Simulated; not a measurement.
## Charge state +1 of S_O in Al2O3 (R-3c)

Aim: the structure, spin and electronic states of S_O in Al2O3 (R-3c) with charge +1. The model is a cell of 80 host atoms with 1 O taken out and 1 S put in.

Method: plane-wave PAW DFT, PBEsol; relaxation and single points of a defect supercell at fixed charge in a uniform background.

## Step 1: The structure

The cell holds 80 atoms: 32 Al, 47 O and 1 S. Its edges and angles: a = 10.278 Å, b = 10.278 Å, c = 10.278 Å, α = 55.3°, β = 55.3°, γ = 55.3°. It derives from Al2O3 (space group R-3c). Nearest the centre at fractional (0.625, 0.278, 0.472): S49 at 0.00 Å, Al2 at 1.86 Å, Al41 at 1.86 Å, Al53 at 1.97 Å, Al54 at 1.97 Å, O16 at 2.53 Å, O80 at 2.53 Å, O58 at 2.62 Å. The cell carries charge +1.

Structure file:

```xyz
80
Lattice="4.7733 2.7559 8.6752 -4.7733 2.7559 8.6752 0.0000 -5.5117 8.6752" Properties=species:S:1:pos:R:3 pbc="T T T"
Al    0.0000    0.0000    8.4317
Al    0.0000    0.0000   11.0876
Al    0.0000    0.0000    1.9253
Al    0.0000    0.0000    4.5811
O     0.9268   -1.3779    5.4220
O     1.6567    0.1137    7.5908
O    -1.6567   -0.1137    5.4220
O     0.7299    1.4916    5.4220
O    -0.7299   -1.4916    7.5908
O    -0.9268    1.3779    7.5908
Al    0.0000   -2.7559   12.7694
Al    0.0000   -2.7559   15.4252
Al    0.0000   -2.7559    6.2629
Al    0.0000   -2.7559    8.9188
O     0.9268   -4.1338    9.7597
O     1.6567   -2.6422   11.9285
O    -1.6567   -2.8696    9.7597
O     0.7299   -1.2642    9.7597
O    -0.7299   -4.2475   11.9285
O    -0.9268   -1.3779   11.9285
Al   -2.3867    1.3779   12.7694
Al   -2.3867    1.3779   15.4252
Al   -2.3867    1.3779    6.2629
Al   -2.3867    1.3779    8.9188
O    -1.4598    0.0000    9.7597
O    -0.7299    1.4916   11.9285
O    -4.0434    1.2642    9.7597
O    -1.6567    2.8696    9.7597
O    -3.1166   -0.1137   11.9285
O    -3.3135    2.7559   11.9285
Al   -2.3867   -1.3779   17.1070
Al   -2.3867   -1.3779   19.7628
Al   -2.3867   -1.3779   10.6005
Al   -2.3867   -1.3779   13.2564
O    -1.4598   -2.7559   14.0973
O    -0.7299   -1.2642   16.2661
O    -4.0434   -1.4916   14.0973
O    -1.6567    0.1137   14.0973
O    -3.1166   -2.8696   16.2661
O    -3.3135    0.0000   16.2661
Al    2.3867    1.3779   12.7694
Al    2.3867    1.3779   15.4252
Al    2.3867    1.3779    6.2629
Al    2.3867    1.3779    8.9188
O     3.3135    0.0000    9.7597
O     4.0434    1.4916   11.9285
O     0.7299    1.2642    9.7597
O     3.1166    2.8696    9.7597
S     1.6567   -0.1137   11.9285
O     1.4598    2.7559   11.9285
Al    2.3867   -1.3779   17.1070
Al    2.3867   -1.3779   19.7628
Al    2.3867   -1.3779   10.6005
Al    2.3867   -1.3779   13.2564
O     3.3135   -2.7559   14.0973
O     4.0434   -1.2642   16.2661
O     0.7299   -1.4916   14.0973
O     3.1166    0.1137   14.0973
O     1.6567   -2.8696   16.2661
O     1.4598    0.0000   16.2661
Al    0.0000    2.7559   17.1070
Al    0.0000    2.7559   19.7628
Al    0.0000    2.7559   10.6005
Al    0.0000    2.7559   13.2564
O     0.9268    1.3779   14.0973
O     1.6567    2.8696   16.2661
O    -1.6567    2.6422   14.0973
O     0.7299    4.2475   14.0973
O    -0.7299    1.2642   16.2661
O    -0.9268    4.1338   16.2661
Al    0.0000    0.0000   21.4446
Al    0.0000    0.0000   24.1004
Al    0.0000    0.0000   14.9382
Al    0.0000    0.0000   17.5940
O     0.9268   -1.3779   18.4349
O     1.6567    0.1137   20.6037
O    -1.6567   -0.1137   18.4349
O     0.7299    1.4916   18.4349
O    -0.7299   -1.4916   20.6037
O    -0.9268    1.3779   20.6037
```

Screening for the image-charge correction: ε∞ = (3.29, 3.29, 3.26), ε0 = (9.66, 9.66, 11.75), from a response run on this crystal (DFPT, PBEsol) at that run's own cell.

The cell's shortest repeat is 9.5 Å.

The run is spin-polarised, with the moment locked to 1 μB.

## Step 2: Geometry, PBEsol

Random displacements of about 0.05 Å break the site symmetry at the start, so that the relaxation can reach a distorted minimum if there is one. Forces are taken at one point at (¼, ¼, ¼). The cell holds 1 electron fewer than the neutral one, with a uniform background that keeps it neutral on the whole. The electron count is odd, so at least one spin is unpaired; this run locks the moment at 1 μB.

File qp1_M1.relax/input.yaml:

```yaml
crystal:
  lattice:
    - [2.38665266, 1.37793456, 4.33762254]
    - [-2.38665266, 1.37793456, 4.33762254]
    - [0.0, -2.75586912, 4.33762254]
  atoms:
    - { symbol: Al, position: [0.6479532, 0.6479532, 0.6479532] }
    - { symbol: Al, position: [0.8520468, 0.8520468, 0.8520468] }
    - { symbol: Al, position: [0.1479532, 0.1479532, 0.1479532] }
    - { symbol: Al, position: [0.3520468, 0.3520468, 0.3520468] }
    - { symbol: O, position: [0.44416831, 0.05583169, 0.75] }
    - { symbol: O, position: [0.94416831, 0.25, 0.55583169] }
    - { symbol: O, position: [0.05583169, 0.75, 0.44416831] }
    - { symbol: O, position: [0.75, 0.44416831, 0.05583169] }
    - { symbol: O, position: [0.25, 0.55583169, 0.94416831] }
    - { symbol: O, position: [0.55583169, 0.94416831, 0.25] }
  supercell: [2, 2, 2]
  defects: [{ substitution: { at: 48, symbol: S } }]
total_charge: 1
basis:
  ecutwfc: 420
  xc_grid: 2
hamiltonian:
  xc: pbesol
  pseudopotentials: { kind: paw, paw: { folder: soft_1 }, xc_functional: pbe }
kpoints:
  mp_grid: { grid: [1, 1, 1], shift: [0.25, 0.25, 0.25] }
magnetization:
  spin_polarized: true
  initial_magnetization: 1
  spin_locking: { lock_magnetization: hard }
scf:
  occupations: { method: fixed }
  max_iter: 80
output:
  forces: true
  charged_corrections: { epsilon: [3.29, 3.29, 3.26], static_epsilon: [9.66, 9.66, 11.75] }
relax:
  f_tol: 0.02
  max_steps: 80
  random_displacement: { amplitude: 0.05, seed: 424 }
checkpoint:
  write: "../qp1_M1.relax.run"
  compress: false
  write_wavefunctions: true
  write_every: 100000
```

On the command line:

```bash
> dft run input.yaml --threads 4 --pin off --max-ram 7536MiB --backend cpu --events-out ev --progress --plain --runs-dir out
```

Numbers of over 12 decimals in the logs are rounded to 6 here.

Log:

```text
[... repeated set-up lines and file paths are left out, and long positions are rounded to six places ...]
Engine: dft, aarch64-unknown-linux-gnu
Pseudopotentials: kind: paw
Pseudopotential: Al, paw, valence charge 3, recommended cutoff 420 eV (normal), soft_1/Al.paw
Pseudopotential: O, paw, valence charge 6, recommended cutoff 420 eV (normal), soft_1/O.paw
Pseudopotential: S, paw, valence charge 6, recommended cutoff 420 eV (normal), soft_1/S.paw
Functional definition: PBEsol
  exchange = pbesol_x
  correlation = pbesol_c
Crystal: 80 atoms, lattice volume = 684.717 Å³
Basis set: ecut = 420 eV, 13355 PW (Γ), exchange–correlation on 144×144×144 points (8 copies of the dense FFT grid, shifted against one another)
Bands: 272, of which v1, the nominal top of the filled ones, is band 192 counted from 1 (191 counted from 0)
Symmetry: 1 space group operations
k-points: 1
Non-local potential: Al, projectors of the file, l = 0: 2, l = 1: 2, l = 2: 1
Non-local potential: O, projectors of the file, l = 0: 2, l = 1: 2, l = 2: 1
Non-local potential: S, projectors of the file, l = 0: 2, l = 1: 2, l = 2: 1
PAW form: soft (Blöchl's): semilocal exchange-correlation on the pseudo side does not see the compensation charge
PAW frozen core: Al, regenerated for the run's functional, and the local potential with it (the file was generated under x = pbe(κ = 0.804, μ = 0.219515), c = pbe(β = 0.066725))
PAW frozen core: O, regenerated for the run's functional, and the local potential with it (the file was generated under x = pbe(κ = 0.804, μ = 0.219515), c = pbe(β = 0.066725))
PAW frozen core: S, regenerated for the run's functional, and the local potential with it (the file was generated under x = pbe(κ = 0.804, μ = 0.219515), c = pbe(β = 0.066725))
PAW one-centre angular grid: Al, 110 points (default); XC on 64 Gauss nodes
PAW one-centre angular grid: O, 110 points (default); XC on 64 Gauss nodes
PAW one-centre angular grid: S, 110 points (default); XC on 64 Gauss nodes
Initial density: superposition of atomic densities (chi_scale 0.1, normalization cell, long waves kept (reshape's long-wave potential 0.28 eV rms))
Starting moments: Σ|m| = 1 μB on 80 of 80 sites
Initial wavefunctions: pseudopotential atomic-orbital guess
Functional: x = pbesol(κ = 0.804, μ = 0.123457), c = pbesol(β = 0.046)
SCF iter   1: F=—  HF=-44181.275336 eV  |F-HF|=—  |Δ(HF+E_count)|=         —  Δρ=6.07e-2 (↑6.07e-2 ↓5.99e-2)  dr2=9.63e1  dr2_m=1.37e-1  M=1.000 μB ∫|m|=1.007 μB  β_m=0.30  ethr=3.10e-3  ⟨swp⟩=6.0  Hψ=1700  notcnv=0  defer=154
preconditioner: auto → Resta (q_TF=auto, 2.477 Å⁻¹)  ε∞=3.4  [insulator: Δε(μ)=0.033 eV  Ē_g=18.091 eV  n_scr=174 (ndim 8)  ℏωp=27.8 eV  f_vac=0.000  ε∞_Penn≈3.4]
spin=Collinear: Resta preconditioning applied to the charge; magnetization (m = ρ↑ − ρ↓) channel mixes plain (no charge-response kernel on spin).
SCF iter   2: F=—  HF=-44160.458292 eV  |F-HF|=—  |Δ(HF+E_count)|=    2.08e1  Δρ=2.99e-2 (↑2.99e-2 ↓2.95e-2)  dr2=2.53e1  dr2_m=3.55e-2  M=1.000 μB ∫|m|=1.023 μB  β_m=0.43  ethr=3.10e-3  ⟨swp⟩=2.5  Hψ=935  notcnv=0  defer=156
SCF iter   3: F=—  HF=-44153.638955 eV  |F-HF|=—  |Δ(HF+E_count)|=    6.82e0  Δρ=2.06e-2 (↑1.29e-2 ↓2.06e-2)  dr2=5.68e0  dr2_m=3.02e-1  M=1.000 μB ∫|m|=1.169 μB  β_m=0.48  ethr=3.10e-3  ⟨swp⟩=3.0  Hψ=798  notcnv=0  defer=153
SCF iter   4: F=—  HF=-44153.273536 eV  |F-HF|=—  |Δ(HF+E_count)|=   3.65e-1  Δρ=1.21e-2 (↑7.83e-3 ↓1.21e-2)  dr2=2.09e0  dr2_m=1.07e-1  M=1.000 μB ∫|m|=1.119 μB  β_m=0.49  ethr=1.48e-3  ⟨swp⟩=2.0  Hψ=756  notcnv=0  defer=157
SCF iter   5: F=—  HF=-44153.042737 eV  |F-HF|=—  |Δ(HF+E_count)|=   2.31e-1  Δρ=8.59e-3 (↑3.82e-3 ↓8.59e-3)  dr2=8.81e-1  dr2_m=6.90e-2  M=1.000 μB ∫|m|=1.100 μB  β_m=0.44  ethr=5.46e-4  ⟨swp⟩=3.0  Hψ=727  notcnv=0  defer=156
SCF iter   6: F=—  HF=-44152.986316 eV  |F-HF|=—  |Δ(HF+E_count)|=   5.64e-2  Δρ=5.86e-3 (↑1.16e-3 ↓5.86e-3)  dr2=4.65e-1  dr2_m=5.07e-2  M=1.000 μB ∫|m|=1.111 μB  β_m=0.42  ethr=2.30e-4  ⟨swp⟩=2.5  Hψ=626  notcnv=0  defer=157
SCF iter   7: F=—  HF=-44152.941340 eV  |F-HF|=—  |Δ(HF+E_count)|=   4.50e-2  Δρ=3.24e-3 (↑6.52e-4 ↓3.24e-3)  dr2=1.14e-1  dr2_m=1.88e-2  M=1.000 μB ∫|m|=1.091 μB  β_m=0.57  ethr=1.21e-4  ⟨swp⟩=1.5  Hψ=481  notcnv=0  defer=156
SCF iter   8: F=—  HF=-44152.928776 eV  |F-HF|=—  |Δ(HF+E_count)|=   1.26e-2  Δρ=1.65e-3 (↑6.29e-4 ↓1.65e-3)  dr2=2.70e-2  dr2_m=5.20e-3  M=1.000 μB ∫|m|=1.080 μB  β_m=0.67  ethr=2.97e-5  ⟨swp⟩=2.5  Hψ=497  notcnv=0  defer=157
SCF iter   9: F=—  HF=-44152.927122 eV  |F-HF|=—  |Δ(HF+E_count)|=   1.65e-3  Δρ=1.43e-3 (↑4.26e-4 ↓1.43e-3)  dr2=1.90e-2  dr2_m=2.67e-3  M=1.000 μB ∫|m|=1.081 μB  β_m=0.54  ethr=7.04e-6  ⟨swp⟩=2.5  Hψ=663  notcnv=0  defer=157
SCF iter  10: F=—  HF=-44152.925493 eV  |F-HF|=—  |Δ(HF+E_count)|=   1.63e-3  Δρ=5.68e-4 (↑1.52e-4 ↓5.68e-4)  dr2=3.07e-3  dr2_m=4.59e-4  M=1.000 μB ∫|m|=1.078 μB  β_m=0.53  ethr=4.95e-6  ⟨swp⟩=2.5  Hψ=650  notcnv=0  defer=157
SCF iter  11: F=—  HF=-44152.925737 eV  |F-HF|=—  |Δ(HF+E_count)|=   2.44e-4  Δρ=1.42e-4 (↑7.30e-5 ↓1.42e-4)  dr2=2.22e-4  dr2_m=2.92e-5  M=1.000 μB ∫|m|=1.078 μB  β_m=0.59  ethr=8.01e-7  ⟨swp⟩=1.0  Hψ=544  notcnv=0  defer=151
SCF iter  12: F=—  HF=-44152.925722 eV  |F-HF|=—  |Δ(HF+E_count)|=   1.42e-5  Δρ=5.38e-5 (↑3.21e-5 ↓5.38e-5)  dr2=3.81e-5  dr2_m=4.05e-6  M=1.000 μB ∫|m|=1.078 μB  β_m=0.56  ethr=5.80e-8  ⟨swp⟩=2.0  Hψ=656  notcnv=0  defer=151
SCF iter  13: F=—  HF=-44152.925721 eV  |F-HF|=—  |Δ(HF+E_count)|=   8.68e-7  Δρ=3.41e-5 (↑1.29e-5 ↓3.41e-5)  dr2=1.22e-5  dr2_m=2.01e-6  M=1.000 μB ∫|m|=1.078 μB  β_m=0.56  ethr=2.61e-9  ⟨swp⟩=4.0  Hψ=1460  notcnv=0
SCF iter  14: F=—  HF=-44152.925722 eV  |F-HF|=—  |Δ(HF+E_count)|=   5.81e-8  Δρ=9.44e-6 (↑5.42e-6 ↓9.44e-6)  dr2=9.58e-7  dr2_m=1.13e-7  M=1.000 μB ∫|m|=1.078 μB  β_m=0.62  ethr=2.61e-9  ⟨swp⟩=3.0  Hψ=1099  notcnv=0
SCF iter  15: F=-44152.925722 eV  HF=-44152.925722 eV  |F-HF|=6.71e-8  |Δ(HF+E_count)|=   1.31e-7  Δρ=3.52e-6 (↑2.57e-6 ↓3.52e-6)  dr2=1.84e-7  dr2_m=1.15e-8  M=1.000 μB ∫|m|=1.077 μB  ethr=2.50e-10  ⟨swp⟩=2.0  Hψ=935  notcnv=0
SCF 1 converged in 15 iterations: F = -44152.925722 eV  dr2 = 1.84e-7
  greatest PAW one-centre occupation: 0.891 electrons in one spin orbital (limit 2), on the S atom at site 48 (counted from 0), in its partial waves of l = 0
relax step   1: F+E_penalty+E_count = -44152.92572160 eV  Δ(F+E_penalty+E_count) = +0.000e0 eV  max|allowed force component| = 1.089e1 eV/Å  Δτ_max = 0.0000 Å  (15 SCF iters, dr2 threshold 1.00e-5 eV, accepted)
[... the SCF cycles and remarks between the steps are left out from here to the last step ...]
relax step   2: F+E_penalty+E_count = -44157.73716133 eV  Δ(F+E_penalty+E_count) = -4.811e0 eV  max|allowed force component| = 4.067e0 eV/Å  Δτ_max = 0.1965 Å  (8 SCF iters, dr2 threshold 1.00e-4 eV, accepted)
relax step   3: F+E_penalty+E_count = -44159.37008672 eV  Δ(F+E_penalty+E_count) = -1.633e0 eV  max|allowed force component| = 9.335e-1 eV/Å  Δτ_max = 0.2000 Å  (7 SCF iters, dr2 threshold 1.00e-4 eV, accepted)
relax step   4: F+E_penalty+E_count = -44159.63222149 eV  Δ(F+E_penalty+E_count) = -2.621e-1 eV  max|allowed force component| = 1.273e-1 eV/Å  Δτ_max = 0.0405 Å  (6 SCF iters, dr2 threshold 5.45e-5 eV, accepted)
relax step   5: F+E_penalty+E_count = -44159.63928517 eV  Δ(F+E_penalty+E_count) = -7.064e-3 eV  max|allowed force component| = 3.019e-2 eV/Å  Δτ_max = 0.0144 Å  (7 SCF iters, dr2 threshold 1.01e-6 eV, accepted)
SCF iter   1: F=—  HF=-44159.639879 eV  |F-HF|=—  |Δ(HF+E_count)|=         —  Δρ=4.06e-4 (↑1.70e-4 ↓4.06e-4)  dr2=1.59e-3  dr2_m=2.27e-4  M=1.000 μB ∫|m|=1.076 μB  β_m=0.30  ethr=2.58e-6  ⟨swp⟩=4.5  Hψ=1060  notcnv=0  defer=157
SCF iter   2: F=—  HF=-44159.639690 eV  |F-HF|=—  |Δ(HF+E_count)|=   1.89e-4  Δρ=2.40e-4 (↑1.25e-4 ↓2.40e-4)  dr2=5.47e-4  dr2_m=9.46e-5  M=1.000 μB ∫|m|=1.076 μB  β_m=0.50  ethr=4.16e-7  ⟨swp⟩=1.5  Hψ=705  notcnv=0  defer=157
SCF iter   3: F=—  HF=-44159.639622 eV  |F-HF|=—  |Δ(HF+E_count)|=   6.83e-5  Δρ=9.35e-5 (↑4.02e-5 ↓9.35e-5)  dr2=7.63e-5  dr2_m=1.47e-5  M=1.000 μB ∫|m|=1.076 μB  β_m=0.54  ethr=1.43e-7  ⟨swp⟩=2.0  Hψ=681  notcnv=0  defer=156
SCF iter   4: F=—  HF=-44159.640062 eV  |F-HF|=—  |Δ(HF+E_count)|=   4.40e-4  Δρ=1.45e-5 (↑1.31e-5 ↓1.45e-5)  dr2=2.53e-6  dr2_m=3.32e-7  M=1.000 μB ∫|m|=1.076 μB  β_m=0.68  ethr=1.99e-8  ⟨swp⟩=2.5  Hψ=826  notcnv=0  defer=152
SCF iter   5: F=—  HF=-44159.640062 eV  |F-HF|=—  |Δ(HF+E_count)|=   3.04e-7  Δρ=5.57e-6 (↑5.35e-6 ↓5.57e-6)  dr2=5.31e-7  dr2_m=2.73e-8  M=1.000 μB ∫|m|=1.076 μB  β_m=0.64  ethr=6.59e-10  ⟨swp⟩=3.0  Hψ=890  notcnv=0  defer=152
iter 6 did not close the SCF: its close was put off for a magnetic moment that had not settled (scf_convergence_deferred on its scf_iter line)
SCF iter   6: F=-44159.640062 eV  HF=-44159.640062 eV  |F-HF|=6.77e-10  |Δ(HF+E_count)|=   6.93e-8  Δρ=1.44e-6 (↑1.44e-6 ↓1.34e-6)  dr2=2.79e-8  dr2_m=2.50e-9  M=1.000 μB ∫|m|=1.076 μB  β_m=0.80  ethr=2.61e-11  ⟨swp⟩=3.0  Hψ=1758  notcnv=0
SCF iter   7: F=-44159.640062 eV  HF=-44159.640062 eV  |F-HF|=4.98e-9  |Δ(HF+E_count)|=   5.77e-9  Δρ=6.17e-7 (↑5.59e-7 ↓6.17e-7)  dr2=6.78e-9  dr2_m=7.49e-11  M=1.000 μB ∫|m|=1.076 μB  ethr=7.29e-12  ⟨swp⟩=1.5  Hψ=1284  notcnv=0
SCF 6 converged in 7 iterations: F = -44159.640062 eV  dr2 = 6.78e-9
relax step   6: F+E_penalty+E_count = -44159.64006225 eV  Δ(F+E_penalty+E_count) = -7.771e-4 eV  max|allowed force component| = 1.178e-2 eV/Å  Δτ_max = 0.0068 Å  (7 SCF iters, accepted)
NSCF: frozen V_eff on 1 k-points
the band table was solved once a step of the walk had ended and its energy, with any forces and stress, was formed, with the checks that follow a solve (2822 applications of the Hamiltonian). They found nothing against the state; [...]
SCF converged after 7 iterations
Stability checked in part: among states of this total moment the steps that led to this state did not find it unstable. No probe was made; neither looks for a lower state of another moment (fixed_total_moment; see scf.lower_state_search)
Magnetization: 1.0000 μB (192.0000 up, 191.0000 down)
Absolute magnetization: 1.0761 μB (∫|ρ↑−ρ↓|, with the PAW one-centre terms)
Spin contamination: 0.0016 ħ² per cell (⟨S²⟩ above its minimum at these occupations)
Per-site moments (μB) at R_I (Å): [(6.0368286913884255e-5, 0.756042), (-0.00104035, 0.733707), (-1.1082746212939012e-5, 0.766106), [... 77 left out ...]
Free energy (F): -44159.640062 eV
Harris-Foulkes:  -44159.640062 eV  (|F-HF|=4.98e-9)
Internal energy: -44159.640062 eV  (E = F + TS)
E sigma→0 (E₀):  -44159.640062 eV
Fermi energy:    8.278027 (↑ 8.173308, ↓ 8.278027) eV
--- Per-component energies (eV) ---
  E_band       = 515.478342
  E_kinetic    = 9033.002993
  E_local      = -15428.961832  (includes V_loc(G=0)·N_el)
  E_nonlocal   = 2811.850715
  E_hartree    = 5846.751434
  E_xc         = -4693.735154
  E_vxc        = -5401.371831  (∫ρ·V_xc dr)
  E_paw        = -22614.962925  (= ΣΔE_a)
  E_vpaw       = -2192.581467  (= ΣTr[D̂ρ^β])
  E_aug_tail   = 0.037202  (compensation charges beyond the density's cutoff)
  E_ewald      = -19115.955426
  E_core_change = 2.332931  (= ΣΔE_core)
  E_smearing   = -0.000000  (= −TS)
  E_closure    = 0.000000  (closes the sum)
  E_deformation_potential = 18.752517  (in the stress; not in F)
  Σ components = -44159.640062   (vs F -44159.640062, Δ=0.00e0)
--- Forces (eV/Å), atoms counted from 1 ---
  atom   1  Al    -0.00144107     0.00420115    -0.00218976
  atom   2  Al    -0.00216428     0.00220834     0.00429052
  [... 13 atoms left out ...]
  atom  16  O     -0.00099094    -0.00669309    -0.00166409
  [... 1 atom left out ...]
  atom  18  O      0.00239494     0.00102366     0.00234582
  [... 22 atoms left out ...]
  atom  41  Al     0.00778409     0.00510113    -0.00244844
  [... 3 atoms left out ...]
  atom  45  O     -0.00316648     0.00025807     0.00041916
  [... 3 atoms left out ...]
  atom  49  S     -0.00205629    -0.00541430    -0.00096688
  [... 3 atoms left out ...]
  atom  53  Al     0.00003932    -0.00319936     0.01178236
  atom  54  Al    -0.00033432     0.00228632    -0.00724788
  [... 3 atoms left out ...]
  atom  58  O     -0.00509378     0.00200727     0.00091070
  [... 21 atoms left out ...]
  atom  80  O      0.00619282    -0.00184047    -0.00049102
  max |Σ_I F_I| component: 2.31e-5 eV/Å
--- Charged-cell corrections in eV (Makov–Payne, q = +1.000 e, ε = [9.660, 9.660, 11.750]) ---
  F (periodic)     = -44159.640062  (uncorrected; the corrections below are reported, never added to it)
  E_corr1          = +0.228800  (monopole, q²α_M/2ε̄L, of the cell on which ε is isotropic)
  F Makov-Payne    = -44159.411263  (F + E_corr1; no measured alignment; for a localised charge, not one spread in a band: unchecked)
  no potential alignment in this run, which stands beside a crystal: run the host's input off dft write-host-input, and read the two finished runs by dft place-levels (neither reads a slab, a wire or a sheet, whose cell leaves a vacuum)
--- Band table (eV) ---
  k-point 0 ↑: bands = ["-11.4157", "-10.9030", "-10.5273", "-10.4460", [... 264 left out ...] "20.5952", "20.6555", "20.7300", "20.7341"]
  k-point 0 ↓: bands = ["-11.4047", "-10.8922", "-10.5201", "-10.4395", [... 264 left out ...] "20.6122", "20.6634", "20.7395", "20.7452"]
--- Relaxed structure (6 steps of the walk, 6 accepted, 0 SCFs on fresh bases) ---
  F+E_penalty+E_count = -44159.64006225 eV   max|allowed force component| = 1.178e-2 eV/Å
  atoms:
    - { symbol: Al, position: [0.321544, 0.319854, 0.323806] }
    - { symbol: Al, position: [0.389682, 0.454322, 0.417701] }
    [... 13 atoms left out ...]
    - { symbol: O, position: [0.471386, 0.119332, 0.782306] }
    [... 1 atom left out ...]
    - { symbol: O, position: [0.368160, 0.222993, 0.528984] }
    [... 22 atoms left out ...]
    - { symbol: Al, position: [0.860465, 0.332580, 0.296079] }
    [... 3 atoms left out ...]
    - { symbol: O, position: [0.716746, 0.034133, 0.380387] }
    [... 3 atoms left out ...]
    - { symbol: S, position: [0.625108, 0.297114, 0.452960] }
    [... 3 atoms left out ...]
    - { symbol: Al, position: [0.560801, 0.062333, 0.588772] }
    - { symbol: Al, position: [0.689471, 0.161246, 0.687914] }
    [... 3 atoms left out ...]
    - { symbol: O, position: [0.882019, 0.221189, 0.527221] }
    [... 21 atoms left out ...]
    - { symbol: O, position: [0.778941, 0.967827, 0.630882] }
```

Elapsed: 2.3 min, on 4 threads of Arm Neoverse V1, shared host; peak memory 2.3 GiB; 8.9 min of CPU time.

The steps of the relaxation:

| step | energy less that of the first step (eV) | largest force component (eV/Å) |
| --- | --- | --- |
| 1 | 0.0000 | 10.8887 |
| 2 | -4.8114 | 4.0670 |
| 3 | -6.4444 | 0.9335 |
| 4 | -6.7065 | 0.1273 |
| 5 | -6.7136 | 0.0302 |
| 6 | -6.7143 | 0.0118 |

The atoms that moved most (Å, from the sites as typed, ahead of the random displacement, the mean shift of all atoms taken out):

| atom | dx | dy | dz | length |
| --- | --- | --- | --- | --- |
| Al2 | -0.310 | 0.025 | -0.145 | 0.343 |
| Al41 | 0.132 | 0.280 | 0.146 | 0.342 |
| S49 | -0.092 | 0.160 | -0.001 | 0.185 |
| Al54 | 0.134 | -0.068 | 0.089 | 0.174 |
| Al53 | -0.008 | -0.148 | -0.090 | 0.174 |
| O25 | -0.111 | -0.045 | -0.070 | 0.138 |
| O7 | 0.094 | 0.073 | 0.070 | 0.138 |
| Al33 | -0.086 | -0.054 | -0.012 | 0.103 |

The largest force component ends at 0.0118 eV/Å, within the tolerance of 0.02 eV/Å. The energy fell by 6.71 eV, counted from the randomly displaced start.

Neighbours of S49 at the end:

| atom | distance (Å) |
| --- | --- |
| Al2 | 2.117 |
| Al41 | 2.117 |
| Al53 | 2.268 |
| Al54 | 2.269 |
| O47 | 2.676 |
| O65 | 2.680 |
| O57 | 2.711 |
| O45 | 2.711 |
| O18 | 2.726 |
| O58 | 2.727 |
| O16 | 2.731 |
| O80 | 2.732 |

[end of part 1 of 2]

[Logs are printed without paths, hosts, clocks, repeated set-up lines and the standing remarks that a program may print on its own settings, such as how far it seeks lower states.]

[Hosts, paths, dates, database ids (printed as entryN), source tags and the programs' standing remarks are cut or masked in the printed files.]

[A defect's name tells the site on which it was built; relaxed atoms can leave that site.]

[For some hosts the program warned that the k-mesh of the response run may be too coarse for force constants and the static dielectric constant; such warnings are not shown here.]
